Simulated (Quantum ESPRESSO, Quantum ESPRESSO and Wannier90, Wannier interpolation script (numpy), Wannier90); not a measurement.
# Hf: intrinsic spin Hall effect

Wanted: a Wannier model of Hf with spin–orbit coupling and its spin Hall conductivity.

Calculated with Quantum ESPRESSO and Wannier90; PBE, plane waves, spinors with spin–orbit coupling; Wannier interpolation.

## (1) Starting point

The structure is hexagonal, space group P6_3/mmc (No. 194). Conventional cell: a = 3.197 Å, b = 3.197 Å, c = 5.058 Å, α = 90.00°, β = 90.00°, γ = 120.00°. Nearest to Hf lie 12 Hf at 3.13 to 3.20 Å.

The cell is taken from the Crystallography Open Database. 

## (2) Self-consistent run

A spin Hall current needs spin–orbit coupling here, so the states are spinors from the start. The run fixes the density and the energy scale for the windows of the Wannier step.

scf.in reads:

```
&control
  calculation = 'scf', prefix = 'w', outdir = './tmp', pseudo_dir = './pseudo'
/
&system
  ibrav = 0, nat = 2, ntyp = 1
  ecutwfc = 49
  occupations = 'smearing', smearing = 'fd', degauss = 0.003675
  nbnd = 55
  noncolin = .true., lspinorb = .true.
/
&electrons
  conv_thr = 1e-09, mixing_beta = 0.4, mixing_mode = 'plain', electron_maxstep = 100
/
CELL_PARAMETERS angstrom
 3.19670000 0.00000000 0.00000000
 -1.59835000 2.76842341 0.00000000
 0.00000000 0.00000000 5.05780000
ATOMIC_SPECIES
 Hf 1.0 Hf.upf
ATOMIC_POSITIONS crystal
 Hf 0.33333333 0.66666667 0.25000000
 Hf 0.66666667 0.33333333 0.75000000
K_POINTS automatic
 8 8 4 0 0 0
```

Started as:

```sh
$ OMP_NUM_THREADS=1 mpirun -n 4 pw.x -nk 4 -in scf.in > scf.out
```

Log:

```text
[excerpt: banner, timings and solver notes left out]
Program PWSCF v.7.5 starts
     bravais-lattice index     =            0
     lattice parameter (alat)  =       6.0409  a.u.
     unit-cell volume          =     302.0596 (a.u.)^3
     number of atoms/cell      =            2
     number of atomic types    =            1
     number of electrons       =        24.00
     number of Kohn-Sham states=           55
     kinetic-energy cutoff     =      49.0000  Ry
     charge density cutoff     =     196.0000  Ry
     scf convergence threshold =      1.0E-09
     mixing beta               =       0.4000
     number of iterations used =            8  plain     mixing
     Exchange-correlation= PBE
                           (   1   4   3   4   0   0   0)
     Non magnetic calculation with spin-orbit
     celldm(1)=   6.040888  celldm(2)=   0.000000  celldm(3)=   0.000000
     celldm(4)=   0.000000  celldm(5)=   0.000000  celldm(6)=   0.000000
     crystal axes: (cart. coord. in units of alat)
               a(1) = (   1.000000   0.000000   0.000000 )
               a(2) = (  -0.500000   0.866025   0.000000 )
               a(3) = (   0.000000   0.000000   1.582194 )
     reciprocal axes: (cart. coord. in units 2 pi/alat)
               b(1) = (  1.000000  0.577350 -0.000000 )
               b(2) = (  0.000000  1.154701  0.000000 )
               b(3) = (  0.000000 -0.000000  0.632034 )
     PseudoPot. # 1 for Hf read from file:
     ./pseudo/Hf.upf
     Pseudo is Norm-conserving + core correction, Zval = 12.0
     Generated using ONCVPSP code by D. R. Hamann
     atomic species   valence    mass     pseudopotential
     Hf               12.00     1.00000     Hf( 1.00)
     24 Sym. Ops., with inversion, found (12 have fractional translation)
   Cartesian axes
     site n.     atom                  positions (alat units)
         1        Hf     tau(   1) = (  -0.0000000   0.5773503   0.3955485  )
         2        Hf     tau(   2) = (   0.5000000   0.2886751   1.1866456  )
     number of k points=    30  Fermi-Dirac smearing, width (Ry)=  0.0037
                       cart. coord. in units 2pi/alat
        k(    1) = (   0.0000000   0.0000000   0.0000000), wk =   0.0039062
        k(    2) = (   0.0000000   0.0000000   0.1580084), wk =   0.0078125
        k(    3) = (   0.0000000   0.0000000  -0.3160168), wk =   0.0039062
        k(    4) = (   0.0000000   0.1443376   0.0000000), wk =   0.0234375
        k(    5) = (   0.0000000   0.1443376   0.1580084), wk =   0.0468750
        k(    6) = (   0.0000000   0.1443376  -0.3160168), wk =   0.0234375
        k(    7) = (   0.0000000   0.2886751   0.0000000), wk =   0.0234375
[... cut ...]
   -13.9070 -13.9070 -13.8491 -13.8491 -13.7890 -13.7890 -13.6267 -13.6267
    12.3040  12.3040  12.4890  12.4890  12.9048  12.9048  13.2011  13.2011
    14.9179  14.9179  15.1340  15.1340  16.5891  16.5891  19.6151  19.6151
    20.0473  20.0473  20.3991  20.3991  20.6867  20.6867  20.9647  20.9647
    22.5039  22.5039  25.6137  25.6137  27.1274  27.1274  27.8290  27.8290
    27.8884  27.8884  28.7034  28.7034  29.6995  29.6995  34.8537
          k = 0.2500 0.5774 0.1580 (  1754 PWs)   bands (ev):
   -47.0619 -47.0619 -47.0550 -47.0550 -21.4634 -21.4634 -21.4429 -21.4429
   -13.9968 -13.9968 -13.8624 -13.8624 -13.7295 -13.7295 -13.5735 -13.5735
    12.1210  12.1210  12.8575  12.8575  13.0564  13.0564  13.2520  13.2520
    14.6271  14.6271  14.8384  14.8384  16.5980  16.5980  18.7714  18.7714
    19.7336  19.7336  20.3696  20.3696  21.2287  21.2287  21.3841  21.3841
    23.9415  23.9415  25.0745  25.0745  25.5945  25.5945  27.5712  27.5712
    29.0099  29.0099  29.3583  29.3583  30.6700  30.6700  34.2017
          k = 0.2500 0.5774-0.3160 (  1758 PWs)   bands (ev):
   -47.0584 -47.0584 -47.0584 -47.0584 -21.4559 -21.4559 -21.4526 -21.4526
   -14.0525 -14.0525 -13.8708 -13.8708 -13.7055 -13.7055 -13.5237 -13.5237
    12.2841  12.2841  12.4066  12.4066  13.5493  13.5493  13.7504  13.7504
    14.2135  14.2135  14.4597  14.4597  17.0166  17.0166  17.2934  17.2934
    19.9093  19.9093  19.9173  19.9173  22.5764  22.5764  22.6689  22.6689
    23.8347  23.8347  23.8975  23.8975  26.0848  26.0848  26.3051  26.3051
    29.8329  29.8329  29.9241  29.9241  32.1595  32.1617  32.1622
     the Fermi energy is    14.6137 ev
!    total energy              =    -226.14422977 Ry
     estimated scf accuracy    <          4.9E-10 Ry
     smearing contrib. (-TS)   =      -0.00073070 Ry
     internal energy E=F+TS    =    -226.14349907 Ry
     The total energy is F=E-TS. E is the sum of the following terms:
     one-electron contribution =     -41.19843034 Ry
     hartree contribution      =      28.40515079 Ry
     xc contribution           =     -57.18085310 Ry
     ewald contribution        =    -156.16936642 Ry
     convergence has been achieved in   8 iterations
     XML data file, charge density, pseudopotentials, collected wavefunctions
     Called by init_run:
     Called by electrons:
     Called by c_bands:
     Called by *egterg:
     Called by h_psi:
                                        0.00s GPU  (     317 calls)
     General routines
     Parallel routines
=------------------------------------------------------------------------------=
   JOB DONE.
=------------------------------------------------------------------------------=
=------------------------------------------------------------------------------=
   JOB DONE.
=------------------------------------------------------------------------------=
```

Elapsed: 25 s, on 4 MPI ranks of AMD EPYC 9R14 (Zen 4), shared host.

Read from the output:

```
Fermi energy : 14.61 eV
```

The run, held to time reversal, converged; its Fermi energy lies at 14.61 eV on this program's zero.

## (3) Reference path

A path that lies mostly off the mesh serves as the test of the interpolation.

bands.in reads:

```
&control
  calculation = 'bands', prefix = 'w', outdir = './tmp', pseudo_dir = './pseudo', verbosity = 'low'
/
&system
  ibrav = 0, nat = 2, ntyp = 1
  ecutwfc = 49
  occupations = 'smearing', smearing = 'fd', degauss = 0.003675
  nbnd = 55
  noncolin = .true., lspinorb = .true.
/
&electrons
  conv_thr = 1e-09, mixing_beta = 0.4, mixing_mode = 'plain', electron_maxstep = 100, diago_full_acc = .true.
/
CELL_PARAMETERS angstrom
 3.19670000 0.00000000 0.00000000
 -1.59835000 2.76842341 0.00000000
 0.00000000 0.00000000 5.05780000
ATOMIC_SPECIES
 Hf 1.0 Hf.upf
ATOMIC_POSITIONS crystal
 Hf 0.33333333 0.66666667 0.25000000
 Hf 0.66666667 0.33333333 0.75000000
K_POINTS crystal_b
6
 0.00000000 0.00000000 0.00000000 10
 0.50000000 0.00000000 0.00000000 10
 0.33333333 0.33333333 0.00000000 10
 0.00000000 0.00000000 0.00000000 10
 0.00000000 0.00000000 0.50000000 10
 0.50000000 0.00000000 0.50000000 10
```

Started as:

```sh
$ OMP_NUM_THREADS=1 mpirun -n 4 pw.x -nk 4 -in bands.in > bands.out
```

Log:

```text
[excerpt: banner, timings and solver notes left out]
[banner, memory and clock lines left out]
     bravais-lattice index     =            0
     lattice parameter (alat)  =       6.0409  a.u.
     unit-cell volume          =     302.0596 (a.u.)^3
     number of atoms/cell      =            2
     number of atomic types    =            1
     number of electrons       =        24.00
     number of Kohn-Sham states=           55
     kinetic-energy cutoff     =      49.0000  Ry
     charge density cutoff     =     196.0000  Ry
     Exchange-correlation= PBE
[...]
-47.0624 -47.0624 -47.0624 -47.0624 -21.4430 -21.4430 -21.4430 -21.4430
   -13.9901 -13.9901 -13.9901 -13.9901 -13.5284 -13.5284 -13.5284 -13.5284
    11.2124  11.2124  11.2124  11.2124  13.6272  13.6272  13.6272  13.6272
    15.7043  15.7043  15.7043  15.7043  17.3069  17.3069  17.3069  17.3069
    20.6322  20.6322  20.6322  20.6322  20.9336  20.9336  20.9336  20.9336
    23.4035  23.4035  23.4035  23.4035  28.0656  28.0656  28.0656  28.0656
    28.7262  28.7262  28.7262  28.7262  31.3626  31.3626  31.3626
     XML data file, pseudopotentials, collected wavefunctions
                                        0.00s GPU  (     601 calls)
                                        0.00s GPU  (     601 calls)
```

Elapsed: 31 s, on 4 MPI ranks.

## (4) States on the Wannier mesh

This interface needs every point of a uniform mesh, without symmetry, and many empty states for the outer window.

nscf.in reads:

```
&control
  calculation = 'nscf', prefix = 'w', outdir = './tmp', pseudo_dir = './pseudo', verbosity = 'low'
/
&system
  ibrav = 0, nat = 2, ntyp = 1
  ecutwfc = 49
  occupations = 'smearing', smearing = 'fd', degauss = 0.003675
  nbnd = 90
  noncolin = .true., lspinorb = .true.
  nosym = .true., noinv = .true.
/
&electrons
  conv_thr = 1e-09, mixing_beta = 0.4, mixing_mode = 'plain', electron_maxstep = 100, diago_full_acc = .true.
/
CELL_PARAMETERS angstrom
 3.19670000 0.00000000 0.00000000
 -1.59835000 2.76842341 0.00000000
 0.00000000 0.00000000 5.05780000
ATOMIC_SPECIES
 Hf 1.0 Hf.upf
ATOMIC_POSITIONS crystal
 Hf 0.33333333 0.66666667 0.25000000
 Hf 0.66666667 0.33333333 0.75000000
K_POINTS crystal
75
 0.0000000000 0.0000000000 0.0000000000 0.01333333
 0.0000000000 0.0000000000 0.3333333333 0.01333333
 0.0000000000 0.0000000000 0.6666666667 0.01333333
 ... (the rest of the uniform mesh)
```

Started as:

```sh
$ OMP_NUM_THREADS=1 mpirun -n 4 pw.x -nk 4 -in nscf.in > nscf.out
```

Log:

```text
[excerpt: banner, timings and solver notes left out]
[banner, memory and clock lines left out]
     bravais-lattice index     =            0
     lattice parameter (alat)  =       6.0409  a.u.
     unit-cell volume          =     302.0596 (a.u.)^3
     number of atoms/cell      =            2
     number of atomic types    =            1
     number of electrons       =        24.00
     number of Kohn-Sham states=           90
     kinetic-energy cutoff     =      49.0000  Ry
     charge density cutoff     =     196.0000  Ry
[...]
34.7472  34.7472  34.9236  34.9236  37.1338  37.1338  37.8100  37.8100
    38.5288  38.5288  38.9493  38.9493  40.8596  40.8596  41.6408  41.6408
    42.3736  42.3736  44.0988  44.0988  44.2573  44.2573  45.1257  45.1257
    46.0440  46.0440  47.6428  47.6428  49.7427  49.7427  49.8790  49.8790
    51.3574  51.3574
     the Fermi energy is    14.5573 ev
     (compare with:    14.6137 eV, computed in scf)
     XML data file, pseudopotentials, collected wavefunctions
                                        0.00s GPU  (     905 calls)
                                        0.00s GPU  (     905 calls)
```

Run time: 86 s. Hardware: 4 MPI ranks.

## (5) The interface to Wannier90

Overlaps between neighbouring points give spreads and the position operator; the spin matrices serve the spin current.

pw2wan.in reads:

```
&inputpp
  outdir = './tmp', prefix = 'w', seedname = 'w'
  write_mmn = .true., write_amn = .true., write_spn = .true., spn_formatted = .true.
/
```

Started as:

```sh
$ OMP_NUM_THREADS=1 mpirun -n 4 pw2wannier90.x -in pw2wan.in > pw2wannier90.out
```

Log:

```text
[excerpt: banner, timings and solver notes left out]
[banner, memory and clock lines left out]
     Reading nscf_save data
     ./tmp/w.save/
     IMPORTANT: XC functional enforced from input :
     Exchange-correlation= PBE
                           (   1   4   3   4   0   0   0)
     Any further DFT definition will be discarded
     Please, verify this is what you really want
     Reading collected, re-writing distributed wavefunctions
      Spin CASE ( non-collinear )
  Wannier mode is: standalone
  -----------------
  *** Reading nnkp
  -----------------
[...]
-0.000005    0.577353    0.395549  1  1  1    1.000000
[... cut ...]
  *** Compute  A projections
  Number of local k points =       75
  AMN calculated
  ---------------
  *** Compute  M
  ---------------
  Number of local k points =       75
  MMN calculated
  ------------------
  *** Compute  Spin
  ------------------
  Number of local k points =       75
  SPIN calculated
  *** Orbital terms are not computed
  *** SHC terms are not computed
  ----------------
  *** Write bands
  ----------------
  *** Plot info is not printed
  *** Parity info is not printed
  ------------
  *** Stop pp
  ------------
     Internal routines:
     Internal routines:
```

It took 23 s on 4 MPI ranks.

## (6) Wannier90

The subspace is chosen for smoothness across the zone with the frozen states kept; with no localisation steps the functions are the projections of the trial orbitals on that subspace.

w.win reads:

```
num_wann = 36
num_bands = 74
exclude_bands = 1-16
dis_win_max = 49.4
dis_froz_max = 17.61
dis_num_iter = 40
dis_conv_tol = 1e-7
dis_mix_ratio = 0.8
num_iter = 0
conv_tol = 1e-6
conv_window = 4
num_print_cycles = 50
guiding_centres = true
spinors = true
spn_formatted = true
write_u_matrices = true
begin projections
f=0.333333,0.666667,0.250000:s;p;d
f=0.666667,0.333333,0.750000:s;p;d
end projections
begin unit_cell_cart
ang
 3.19670000 0.00000000 0.00000000
 -1.59835000 2.76842341 0.00000000
 0.00000000 0.00000000 5.05780000
end unit_cell_cart
begin atoms_frac
Hf 0.33333333 0.66666667 0.25000000
Hf 0.66666667 0.33333333 0.75000000
end atoms_frac
mp_grid = 5 5 3
begin kpoints
 0.0000000000 0.0000000000 0.0000000000
 0.0000000000 0.0000000000 0.3333333333
 0.0000000000 0.0000000000 0.6666666667
 ... (the rest of the uniform mesh)
end kpoints
```

Started as:

```sh
$ OMP_NUM_THREADS=1 mpirun -n 4 wannier90.x w > wannier90.out
```

Log:

```text
[excerpt: banners, tables of k-points and intermediate centres left out]
                                    SYSTEM
                                    ------
                              Lattice Vectors (Ang)
                    a_1     3.196700   0.000000   0.000000
                    a_2    -1.598350   2.768423   0.000000
                    a_3     0.000000   0.000000   5.057800
                   Unit Cell Volume:      44.76062  (Ang^3)
                        Reciprocal-Space Vectors (Ang^-1)
                    b_1     1.965522   1.134795  -0.000000
                    b_2     0.000000   2.269590   0.000000
                    b_3     0.000000  -0.000000   1.242276
 *----------------------------------------------------------------------------*
 |   Site       Fractional Coordinate          Cartesian Coordinate (Ang)     |
 +----------------------------------------------------------------------------+
 | hf   1   0.33333   0.66667   0.25000   |   -0.00000   1.84562   1.26445    |
 | hf   2   0.66667   0.33333   0.75000   |    1.59835   0.92281   3.79335    |
 *----------------------------------------------------------------------------*
                                ------------
                                K-POINT GRID
[... cut ...]
  WF centre and spread   18  (  0.000008,  1.838510,  1.264450 )     1.34541266
  WF centre and spread   19  (  1.598332,  0.922818,  3.793350 )     2.33065141
  WF centre and spread   20  (  1.598332,  0.922818,  3.793350 )     2.33065141
  WF centre and spread   21  (  1.598358,  0.922803,  3.793350 )     2.70006583
  WF centre and spread   22  (  1.598358,  0.922803,  3.793350 )     2.70006583
  WF centre and spread   23  (  1.598373,  0.897523,  3.793350 )     2.60921994
  WF centre and spread   24  (  1.598373,  0.897523,  3.793350 )     2.60921994
  WF centre and spread   25  (  1.598355,  0.950174,  3.793350 )     2.60933378
  WF centre and spread   26  (  1.598355,  0.950174,  3.793350 )     2.60933378
  WF centre and spread   27  (  1.598348,  0.922809,  3.793350 )     1.30502047
  WF centre and spread   28  (  1.598348,  0.922809,  3.793350 )     1.30502047
  WF centre and spread   29  (  1.598340,  0.868364,  3.793350 )     1.36085075
  WF centre and spread   30  (  1.598340,  0.868364,  3.793350 )     1.36085075
  WF centre and spread   31  (  1.598350,  0.978453,  3.793350 )     1.36085971
  WF centre and spread   32  (  1.598350,  0.978453,  3.793350 )     1.36085971
  WF centre and spread   33  (  1.598341,  0.915686,  3.793350 )     1.34541459
  WF centre and spread   34  (  1.598341,  0.915686,  3.793350 )     1.34541459
  WF centre and spread   35  (  1.598342,  0.929913,  3.793350 )     1.34541266
  WF centre and spread   36  (  1.598342,  0.929913,  3.793350 )     1.34541266
  Sum of centres and spreads ( 28.770300, 49.831621, 91.040400 )    67.86731662
         Spreads (Ang^2)       Omega I      =    40.070990640
        ================       Omega D      =     0.033475550
                               Omega OD     =    27.762850467
    Final Spread (Ang^2)       Omega Total  =    67.867316658
 Writing checkpoint file w.chk... done
 *---------------------------------------------------------------------------*
 |                               PLOTTING                                    |
 *---------------------------------------------------------------------------*
 *===========================================================================*
 *===========================================================================*
 All done: wannier90 exiting
```

Wannier90's subspace iteration was stopped at its cap, which is common practice; the check of the interpolation is the first test of the model.

Numbers from this step:

| Item | Value |
| --- | --- |
| gauge-invariant spread | 40.07 Å² |
| diagonal spread | 0.03348 Å² |
| off-diagonal spread | 27.76 Å² |
| total spread | 67.87 Å² |

(Continued in part 2 of 2.)

[Logs and program files are shortened in this print: banners, set-up blocks, solver, clock and traceback lines can be left out without a mark of their own.]

[Logs are printed without paths, hosts, clocks, repeated set-up lines and the standing remarks that a program may print on its own settings, such as how far it seeks lower states.]

[Hosts, paths, dates, database ids (printed as entryN), source tags and the programs' standing remarks are cut or masked in the printed files.]

[Where a cell is said to come from a database of computed structures, the database is the Materials Project.]

[Lattice constants of own cells that a recipe calls measured were typed without a cited source.]
